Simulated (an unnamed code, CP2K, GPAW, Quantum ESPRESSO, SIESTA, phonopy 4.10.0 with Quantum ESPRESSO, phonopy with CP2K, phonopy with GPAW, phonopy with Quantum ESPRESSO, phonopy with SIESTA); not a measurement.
## WC (Fm-3m): zone-centre modes from displaced atoms

Is this structure of WC (Fm-3m) stable at the zone centre, and do the programs agree?

Main program and level: Quantum ESPRESSO 7.5; DFT LDA, plane waves, GBRV ultrasoft pseudopotentials (first level).

## Step 1: Starting point

Symmetry: Fm-3m, No. 225, cubic system. Conventional cell: a = 4.385 Å, b = 4.385 Å, c = 4.385 Å, α = 90.00°, β = 90.00°, γ = 90.00°. Nearest to W lie 6 C at 2.19 Å. C has 6 W at 2.19 Å nearest. Farther neighbours are not listed.

## Step 2: A first look

A cheap run with smearing and empty bands tells whether the crystal has a gap, which sets the smearing width and the k meshes later on.

This step: DFT LDA, scalar-relativistic, plane waves, PAW; PAW set soft_1 (unnamed code).

File input.yaml:

```yaml
crystal:
  lattice:
    - [-2.192684, 0.0, 2.192684]
    - [0.0, 2.192684, 2.192684]
    - [-2.192684, 2.192684, 0.0]
  atoms:
    - { symbol: W, position: [0.0, 0.0, 0.0] }
    - { symbol: C, position: [0.5, 0.5, 0.5] }
kpoints:
  mp_grid: { grid: [8, 8, 8] }
hamiltonian:
  xc: lda
  pseudopotentials: { kind: paw, paw: { folder: soft_1 }, xc_functional: pbe }
scf:
  occupations: { method: gaussian, width: 0.1 }
output:
  forces: true
  stress: true
  eigenvalues: true
```

Command:

```console
$ dft run input.yaml --threads 4 --pin off --max-ram 9216MiB --backend cpu --events-out ev --progress --plain --runs-dir out
```

Numbers of over 12 decimals in the logs are rounded to 6 here.

Log:

```text
Engine: dft, aarch64-unknown-linux-gnu
Pseudopotentials: kind: paw
Pseudopotential: W, paw, valence charge 14, recommended cutoff 420 eV (normal), soft_1/W.paw
Pseudopotential: C, paw, valence charge 4, recommended cutoff 420 eV (normal), soft_1/C.paw
Functional definition: SPW92
  exchange = slater_x
  correlation = pw_c
Crystal: 2 atoms, lattice volume = 21.084 Å³
Basis set: ecut = 420 eV, 411 PW (Γ)
Bands: 13, of which v1, the nominal top of the filled ones, is band 9 counted from 1 (8 counted from 0)
Symmetry: 48 space group operations
Space group: Fm-3m (ITA 225), of the structure as read, at distance tolerance 2.8e-5 Å
k-points: 29 of 512
Non-local potential: W, projectors of the file, l = 0: 3, l = 1: 2, l = 2: 2, l = 3: 1
Non-local potential: C, projectors of the file, l = 0: 2, l = 1: 2, l = 2: 1
PAW form: soft (Blöchl's): semilocal exchange-correlation on the pseudo side does not see the compensation charge
[...]
E_core_change = 0.346082  (= ΣΔE_core)
  E_smearing   = -0.008616  (= −TS)
  E_closure    = 0.000000  (closes the sum)
  Σ components = -10373.218303   (vs F -10373.218303, Δ=0.00e0)
--- Forces (eV/Å), atoms counted from 1 ---
  atom   1  W      0.00000000     0.00000000    -0.00000000
  atom   2  C     -0.00000000    -0.00000000    -0.00000000
  max |Σ_I F_I| component: 2.24e-30 eV/Å
--- Stress (GPa, compression-positive) ---
      -15.558635       0.000000       0.000000
        0.000000     -15.558635      -0.000000
       -0.000000       0.000000     -15.558635
  P = ⅓ Tr σ = -15.5586 GPa (-155.586 kbar)
--- Band table (eV; the first three rows and the last of 29) ---
  k-point 0: bands = [... 5 lower, 18.5227, 18.5227, 18.5227, 20.2558, 20.2558, 20.2558, 20.3039, 20.3039, ... 4 higher]
  k-point 1: bands = [... 5 lower, 17.2548, 17.7400, 17.7400, 19.2123, 19.2123, 20.7226, 22.9733, 22.9733, ... 4 higher]
  k-point 2: bands = [... 5 lower, 15.1330, 16.1099, 16.1099, 20.2096, 20.2096, 21.3434, 25.9331, 25.9331, ... 4 higher]
  k-point 28: bands = [... 5 lower, 14.9953, 15.2782, 15.2782, 21.7663, 21.7663, 23.5340, 24.7097, 26.2159, ... 4 higher]
[key lines of the parts left out:]
SCF converged after 6 iterations
Free energy (F): -10373.218303 eV
Fermi energy:    21.401808 eV
```

Run time: 0.42 s. Hardware: 4 threads of Arm Neoverse V2, shared host; peak memory 0.26 GiB; 1 s of CPU time.

Worked out from the results:

```yaml
pressure: -15.56 GPa
volume_per_atom: 10.54 Å³
gap_on_the_k_mesh: 0 eV
```

No gap opens on this mesh, so smearing is kept; the start stands at -16 GPa.

## Step 3: The level's own cell, Quantum ESPRESSO LDA

A level has its own equilibrium cell, which is sought here; levels that aren't relaxed below take the first one's cell. Plane waves with GBRV ultrasoft potentials: the basis doesn't move with the atoms and converges with the cutoff.

This step: DFT LDA, plane waves, GBRV ultrasoft pseudopotentials (Quantum ESPRESSO 7.5).

File relax.py:

```python
import os
import numpy as np
from ase.io import read, write
from ase.calculators.espresso import Espresso, EspressoProfile
from ase.constraints import FixSymmetry
from ase.optimize import BFGS
from ase.filters import FrechetCellFilter

def calculator(label):
    return Espresso(profile=EspressoProfile(command='mpirun -n 4 pw.x -nk 4', pseudo_dir=os.path.abspath('pseudo')), directory=label,
                    pseudopotentials={'W': 'W.upf', 'C': 'C.upf'}, kpts=(16, 16, 16),
                    input_data=dict(ecutwfc=61.0, ecutrho=366.0, occupations='smearing', smearing='fd', degauss=0.00735, conv_thr=1e-10,
                                    mixing_beta=0.7, electron_maxstep=200, tprnfor=True, tstress=True, disk_io='none'))

atoms = read('POSCAR')
atoms.set_constraint(FixSymmetry(atoms, symprec=1e-3))
atoms.calc = calculator('relax')
opt = BFGS(FrechetCellFilter(atoms), trajectory='relax.traj')
if not opt.run(fmax=0.002, steps=80):
    raise RuntimeError('relaxation not converged')
print('cell', atoms.cell.cellpar().round(4), 'volume per atom', round(atoms.get_volume() / len(atoms), 4))
```

File POSCAR:

```
W  C 
 1.0000000000000000
    -2.1926839999999999    0.0000000000000000    2.1926839999999999
     0.0000000000000000    2.1926839999999999    2.1926839999999999
    -2.1926839999999999    2.1926839999999999    0.0000000000000000
 W   C  
   1   1
Direct
 -0.0000000000000000  0.0000000000000000 -0.0000000000000000
  0.5000000000000000  0.5000000000000000  0.5000000000000000
```

Command:

```console
$ python relax.py
```

Log:

```text
[clock times left out]
Step          Energy          fmax
BFGS:    0    -2322.923596        0.978997
BFGS:    1    -2322.953895        0.478261
BFGS:    2    -2322.962772        0.023746
BFGS:    3    -2322.962803        0.000530
cell [ 3.0598  3.0598  3.0598 60.     60.     60.    ] volume per atom 10.1281
```

Step by step:

```
step  energy less that of the first step (eV)  volume (Å³)
   1                                   0.0000        21.08
   2                                  -0.0303        20.65
   3                                  -0.0392        20.24
   4                                  -0.0392        20.26
```

```
conventional cell, symmetrised  before  after  change
                         a (Å)   4.385  4.327  -1.3 %
                         b (Å)   4.385  4.327  -1.3 %
                         c (Å)   4.385  4.327  -1.3 %
              volume (Å³/atom)   10.54  10.13  -3.9 %
```

The relaxed structure:

```xyz
2
Lattice="-2.1636 0.0000 2.1636 0.0000 2.1636 2.1636 -2.1636 2.1636 0.0000" Properties=species:S:1:pos:R:3 pbc="T T T"
W     0.0000    0.0000    0.0000
C    -2.1636    2.1636    2.1636
```

Numbers from this step:

| Property | Result |
| --- | --- |
| volume per atom | 10.13 Å³ |

The cutoff is raised for this step, since the stress converges more slowly than the forces and a low one would shrink the cell.

## Step 4: Forces on displaced atoms, Quantum ESPRESSO LDA (own cell)

At the zone centre all cells move alike, so single atoms of the unit cell are moved, by 0.02 Å along the few directions that symmetry leaves unlike.

File forces.py:

```python
import os
import numpy as np
from ase.io import read, write
from ase.calculators.espresso import Espresso, EspressoProfile
from glob import glob

def calculator(label):
    return Espresso(profile=EspressoProfile(command='mpirun -n 4 pw.x -nk 4', pseudo_dir=os.path.abspath('pseudo')), directory=label,
                    pseudopotentials={'W': 'W.upf', 'C': 'C.upf'}, kpts=(16, 16, 16),
                    input_data=dict(ecutwfc=45.0, ecutrho=270.0, occupations='smearing', smearing='fd', degauss=0.00735, conv_thr=1e-10,
                                    mixing_beta=0.7, electron_maxstep=200, tprnfor=True, tstress=False, disk_io='none'))

forces = []
for name in sorted(glob('POSCAR-*')):
    atoms = read(name, format='vasp')
    atoms.calc = calculator(name.replace('POSCAR', 'disp'))
    forces.append(atoms.get_forces())
    print(name, 'energy', round(atoms.get_potential_energy(), 6), 'eV  largest force', round(float(abs(forces[-1]).max()), 5), 'eV/A', flush=True)
np.save('forces.npy', np.array(forces))
```

File POSCAR:

```
W  C 
 1.0000000000000000
    -2.1635934999999997    0.0000000000000000    2.1635935000000006
     0.0000000000000000    2.1635935000000002    2.1635935000000002
    -2.1635934999999997    2.1635935000000011    0.0000000000000000
 W   C  
   1   1
Direct
  0.0000000000000000  0.0000000000000000 -0.0000000000000000
  0.5000000000000000  0.4999999999999999  0.5000000000000001
```

File displace.py:

```python
import phonopy
from phonopy.interface.calculator import read_crystal_structure, write_supercells_with_displacements

cell, info = read_crystal_structure('POSCAR', interface_mode='vasp')
ph = phonopy.Phonopy(cell, supercell_matrix=[1, 1, 1], primitive_matrix='P')
ph.generate_displacements(distance=0.02)
write_supercells_with_displacements('vasp', ph.supercell, ph.supercells_with_displacements)
ph.save('phonopy_disp.yaml')
print(len(ph.supercells_with_displacements), 'displaced supercells of', len(ph.supercell), 'atoms')
```

Command:

```console
$ python displace.py
$ python forces.py
```

Log:

```text
POSCAR-001 energy -2322.933477 eV  largest force 0.10747 eV/A
POSCAR-002 energy -2322.933437 eV  largest force 0.10745 eV/A
```

The largest force component is 0.11 eV/Å. The forces are taken at 45 Ry, well under the cutoff of the relaxation, so they carry a larger basis error.

## Step 5: From forces to phonons, Quantum ESPRESSO LDA (own cell)

Forces over shifts give the constants, symmetry fills in the rest, and the drift of the forces is removed so that the acoustic modes vanish at Γ.

File phonons.py:

```python
import numpy as np
import phonopy

ph = phonopy.load('phonopy_disp.yaml', produce_fc=False, is_nac=False)
f = np.load('forces.npy')
ph.forces = f - f.mean(axis=1, keepdims=True)
ph.produce_force_constants()
ph.symmetrize_force_constants()
ph.run_qpoints([[0, 0, 0]])
print('THz', np.round(ph.qpoints.frequencies[0], 3))
ph.set_irreps([0, 0, 0], degeneracy_tolerance=0.05)
ph.show_irreps()
```

Command:

```console
$ python phonons.py
```

Log:

```text
THz [-0.    -0.     0.    12.834 12.834 12.834]

-------------------------------
  Irreducible representations
-------------------------------
q-point: [0. 0. 0.]
Point group: m-3m
Point group at q-point: m-3m

Original rotation matrices:

     1         2         3         4         5         6
 --------  --------  --------  --------  --------  --------
  1  0  0  -1  0  0   1  1  1  -1 -1 -1   0  1  0   0 -1  0
  0  1  0   0 -1  0   0  0 -1   0  0  1   1  0  0  -1  0  0
  0  0  1   0  0 -1  -1  0  0   1  0  0  -1 -1 -1   1  1  1

     7         8         9        10        11        12
 --------  --------  --------  --------  --------  --------
  0  0 -1   0  0  1   0  0  1   0  0 -1  -1  0  0   1  0  0
  1  1  1  -1 -1 -1  -1 -1 -1   1  1  1   0 -1  0   0  1  0
  0 -1  0   0  1  0   1  0  0  -1  0  0   1  1  1  -1 -1 -1

    13        14        15        16        17        18
 --------  --------  --------  --------  --------  --------
 -1 -1 -1   1  1  1   0 -1  0   0  1  0   0  0  1   0  0 -1
  0  0  1   0  0 -1  -1  0  0   1  0  0   0  1  0   0 -1  0
  0  1  0   0 -1  0   0  0 -1   0  0  1  -1 -1 -1   1  1  1

    19        20        21        22        23        24
 --------  --------  --------  --------  --------  --------
 -1  0  0   1  0  0  -1 -1 -1   1  1  1   0 -1  0   0  1  0
  0  0 -1   0  0  1   1  0  0  -1  0  0   1  1  1  -1 -1 -1
  0 -1  0   0  1  0   0  0  1   0  0 -1  -1  0  0   1  0  0

    25        26        27        28        29        30
 --------  --------  --------  --------  --------  --------
  1  0  0  -1  0  0   1  1  1  -1 -1 -1   0  1  0   0 -1  0
 -1 -1 -1   1  1  1   0 -1  0   0  1  0   0  0  1   0  0 -1
  0  1  0   0 -1  0   0  0 -1   0  0  1   1  0  0  -1  0  0

    31        32        33        34        35        36
 --------  --------  --------  --------  --------  --------
  0  0 -1   0  0  1  -1 -1 -1   1  1  1   0 -1  0   0  1  0
[...]
37        38        39        40        41        42
 --------  --------  --------  --------  --------  --------
[...]
43        44        45        46        47        48
 --------  --------  --------  --------  --------  --------
[...]
Transformation matrix:

-0.500  0.000 -0.500
 0.000  0.500  0.500
 0.500  0.500  0.000

Rotation matrices after transformation matrix:

     E         i        C4        S4       C4^2       sgh
 --------  --------  --------  --------  --------  --------
[...]
C4        S4       C4^2       sgh       C2        sgd
 --------  --------  --------  --------  --------  --------
[...]
C4^2       sgh       C2        sgd       C3        S6
 --------  --------  --------  --------  --------  --------
[...]
C2        sgd       C3        S6        C4        S4
 --------  --------  --------  --------  --------  --------
[...]
C3        S6        C2        sgd       C3        S6
 --------  --------  --------  --------  --------  --------
[...]
C4        S4        C3        S6        C4        S4
 --------  --------  --------  --------  --------  --------
[...]
0  1  0   0 -1  0   0  0  1   0  0 -1   0  0  1   0  0 -1
  1  0  0  -1  0  0   1  0  0  -1  0  0   0 -1  0   0  1  0

    C3        S6        C2        sgd       C3        S6
 --------  --------  --------  --------  --------  --------
  0 -1  0   0  1  0  -1  0  0   1  0  0   0 -1  0   0  1  0
  0  0  1   0  0 -1   0  0  1   0  0 -1   0  0 -1   0  0  1
 -1  0  0   1  0  0   0  1  0   0 -1  0   1  0  0  -1  0  0

    C2        sgd       C3        S6        C4        S4
 --------  --------  --------  --------  --------  --------
 -1  0  0   1  0  0   0  1  0   0 -1  0   1  0  0  -1  0  0
  0  0 -1   0  0  1   0  0 -1   0  0  1   0  0 -1   0  0  1
  0 -1  0   0  1  0  -1  0  0   1  0  0   0  1  0   0 -1  0

Character table:

  1 (  -0.000): T1u
    ( 3,   0.0) ( 3, 180.0) ( 1,   0.0) ( 1, 180.0) ( 1, 180.0) ( 1,   0.0)
    ( 1,   0.0) ( 1, 180.0) ( 1, 180.0) ( 1,   0.0) ( 1, 180.0) ( 1,   0.0)
    ( 1, 180.0) ( 1,   0.0) ( 1, 180.0) ( 1,   0.0) ( 0,   0.0) ( 0,   0.0)
    ( 1, 180.0) ( 1,   0.0) ( 0,   0.0) ( 0,   0.0) ( 1,   0.0) ( 1, 180.0)
    ( 0,   0.0) ( 0,   0.0) ( 1, 180.0) ( 1,   0.0) ( 0,   0.0) ( 0,   0.0)
    ( 1,   0.0) ( 1, 180.0) ( 0,   0.0) ( 0,   0.0) ( 1,   0.0) ( 1, 180.0)
    ( 0,   0.0) ( 0,   0.0) ( 1, 180.0) ( 1,   0.0) ( 0,   0.0) ( 0,   0.0)
    ( 1, 180.0) ( 1,   0.0) ( 0,   0.0) ( 0,   0.0) ( 1,   0.0) ( 1, 180.0)

  4 (  12.834): T1u
    ( 3,   0.0) ( 3, 180.0) ( 1,   0.0) ( 1, 180.0) ( 1, 180.0) ( 1,   0.0)
    ( 1,   0.0) ( 1, 180.0) ( 1, 180.0) ( 1,   0.0) ( 1, 180.0) ( 1,   0.0)
    ( 1, 180.0) ( 1,   0.0) ( 1, 180.0) ( 1,   0.0) ( 0,   0.0) ( 0,   0.0)
    ( 1, 180.0) ( 1,   0.0) ( 0,   0.0) ( 0,   0.0) ( 1,   0.0) ( 1, 180.0)
    ( 0,   0.0) ( 0,   0.0) ( 1, 180.0) ( 1,   0.0) ( 0,   0.0) ( 0,   0.0)
    ( 1,   0.0) ( 1, 180.0) ( 0,   0.0) ( 0,   0.0) ( 1,   0.0) ( 1, 180.0)
    ( 0,   0.0) ( 0,   0.0) ( 1, 180.0) ( 1,   0.0) ( 0,   0.0) ( 0,   0.0)
    ( 1, 180.0) ( 1,   0.0) ( 0,   0.0) ( 0,   0.0) ( 1,   0.0) ( 1, 180.0)
```

Worked out from the results:

- highest optical zone-centre mode (no LO-TO term): 428.1 cm⁻¹
- lowest optical zone-centre mode: 428.1 cm⁻¹

No LO-TO term; unit eigenvectors of the mass-weighted matrix. The modes at Γ (shares of kinetic energy by element, %):

```
mode  frequency (cm⁻¹)  symmetry  W %  C %
   1               0.0       T1u   94    6
   2               0.0       T1u   94    6
   3               0.0       T1u   94    6
   4             428.1       T1u    6   94
   5             428.1       T1u    6   94
   6             428.1       T1u    6   94
```

Displacements in mode 6 (428.1 cm⁻¹), the largest set to 1:
```
W1   0.00 -0.07  0.06
C2   0.00  1.00 -0.94
```

The lowest optical mode at Γ lies at 428 cm⁻¹.

## Step 6: Relaxing the cell, GPAW LDA

A level has its own equilibrium cell, which is sought here; levels that aren't relaxed below take the first one's cell. Plane waves don't move with the atoms and converge with the cutoff; the PAW setups add fixed atomic parts.

This step: DFT LDA, scalar-relativistic, plane waves, GPAW PAW setups (GPAW 26.7.0).

File relax.py:

```python
import os
import numpy as np
from ase.io import read, write
from gpaw import GPAW, PW, FermiDirac
from ase.constraints import FixSymmetry
from ase.optimize import BFGS
from ase.filters import FrechetCellFilter

def calculator(label):
    return GPAW(mode=PW(850), xc='LDA', kpts={'size': (16, 16, 16), 'gamma': True}, occupations=FermiDirac(0.1),
                convergence={'forces': 1e-4, 'density': 1e-7}, maxiter=200, txt=label + '.txt')

atoms = read('POSCAR')
atoms.set_constraint(FixSymmetry(atoms, symprec=1e-3))
atoms.calc = calculator('relax')
opt = BFGS(FrechetCellFilter(atoms), trajectory='relax.traj')
if not opt.run(fmax=0.002, steps=80):
    raise RuntimeError('relaxation not converged')
print('cell', atoms.cell.cellpar().round(4), 'volume per atom', round(atoms.get_volume() / len(atoms), 4))
```

POSCAR is that of step 4.

Command:

```console
$ mpirun -n 4 gpaw python relax.py
```

Log:

```text
[clock times left out]
Step          Energy          fmax
BFGS:    0      -22.620272        0.198719
BFGS:    1      -22.621378        0.091592
BFGS:    2      -22.621578        0.000828
cell [ 3.0517  3.0517  3.0517 60.     60.     60.    ] volume per atom 10.0484
cell [ 3.0517  3.0517  3.0517 60.     60.     60.    ] volume per atom 10.0484
cell [ 3.0517  3.0517  3.0517 60.     60.     60.    ] volume per atom 10.0484
cell [ 3.0517  3.0517  3.0517 60.     60.     60.    ] volume per atom 10.0484
```

The steps of the relaxation:

```
step  energy less that of the first step (eV)  volume (Å³)
   1                                   0.0000        20.26
   2                                  -0.0011        20.17
   3                                  -0.0013        20.10
```

```
conventional cell, symmetrised  before  after  change
                         a (Å)   4.327  4.316  -0.3 %
                         b (Å)   4.327  4.316  -0.3 %
                         c (Å)   4.327  4.316  -0.3 %
              volume (Å³/atom)   10.13  10.05  -0.8 %
```

Final coordinates:

```xyz
2
Lattice="-2.1579 0.0000 2.1579 0.0000 2.1579 2.1579 -2.1579 2.1579 0.0000" Properties=species:S:1:pos:R:3 pbc="T T T"
W     0.0000    0.0000    0.0000
C    -2.1579    2.1579    2.1579
```

Numbers from this step:

```
volume per atom : 10.05 Å³
```

Its volume is 0.8 % below that of the first level. The cutoff is raised for this step, since the stress converges more slowly than the forces and a low one would shrink the cell.

## Step 7: Forces on displaced atoms, GPAW LDA (own cell)

File forces.py:

```python
import os
import numpy as np
from ase.io import read, write
from gpaw import GPAW, PW, FermiDirac
from glob import glob
from ase.parallel import parprint, world

def calculator(label):
    return GPAW(mode=PW(650), xc='LDA', kpts={'size': (16, 16, 16), 'gamma': True}, occupations=FermiDirac(0.1),
                convergence={'forces': 1e-4, 'density': 1e-7}, maxiter=200, txt=label + '.txt')

forces = []
for name in sorted(glob('POSCAR-*')):
    atoms = read(name, format='vasp')
    atoms.calc = calculator(name.replace('POSCAR', 'disp'))
    forces.append(atoms.get_forces())
    parprint(name, 'energy', round(atoms.get_potential_energy(), 6), 'eV  largest force', round(float(abs(forces[-1]).max()), 5), 'eV/A', flush=True)
if world.rank == 0:
    np.save('forces.npy', np.array(forces))
```

File POSCAR:

```
W  C 
 1.0000000000000000
    -2.1579042999999993    0.0000000000000000    2.1579042999999993
     0.0000000000000000    2.1579042999999993    2.1579042999999993
    -2.1579042999999993    2.1579042999999989    0.0000000000000000
 W   C  
   1   1
Direct
 -0.0000000000000000  0.0000000000000000 -0.0000000000000000
  0.5000000000000000  0.5000000000000001  0.5000000000000000
```

displace.py is that of step 4.

Command:

```console
$ python displace.py
$ mpirun -n 4 gpaw python forces.py
```

Log:

```text
POSCAR-001 energy -22.59331 eV  largest force 0.10229 eV/A
POSCAR-002 energy -22.59331 eV  largest force 0.10229 eV/A
```

Numbers from this step:

```
net force left over, by displaced cell : 0, 0 eV/Å
```

The largest force component is 0.10 eV/Å. The forces are taken at 650 eV, well under the cutoff of the relaxation, so they carry a larger basis error.

[end of part 1 of 3]

[Host names and launcher messages were left out of these logs when they were recorded.]

[Logs are printed without paths, hosts, clocks, repeated set-up lines and the standing remarks that a program may print on its own settings, such as how far it seeks lower states.]

[Hosts, paths, dates, database ids (printed as entryN), source tags and the programs' standing remarks are cut or masked in the printed files.]
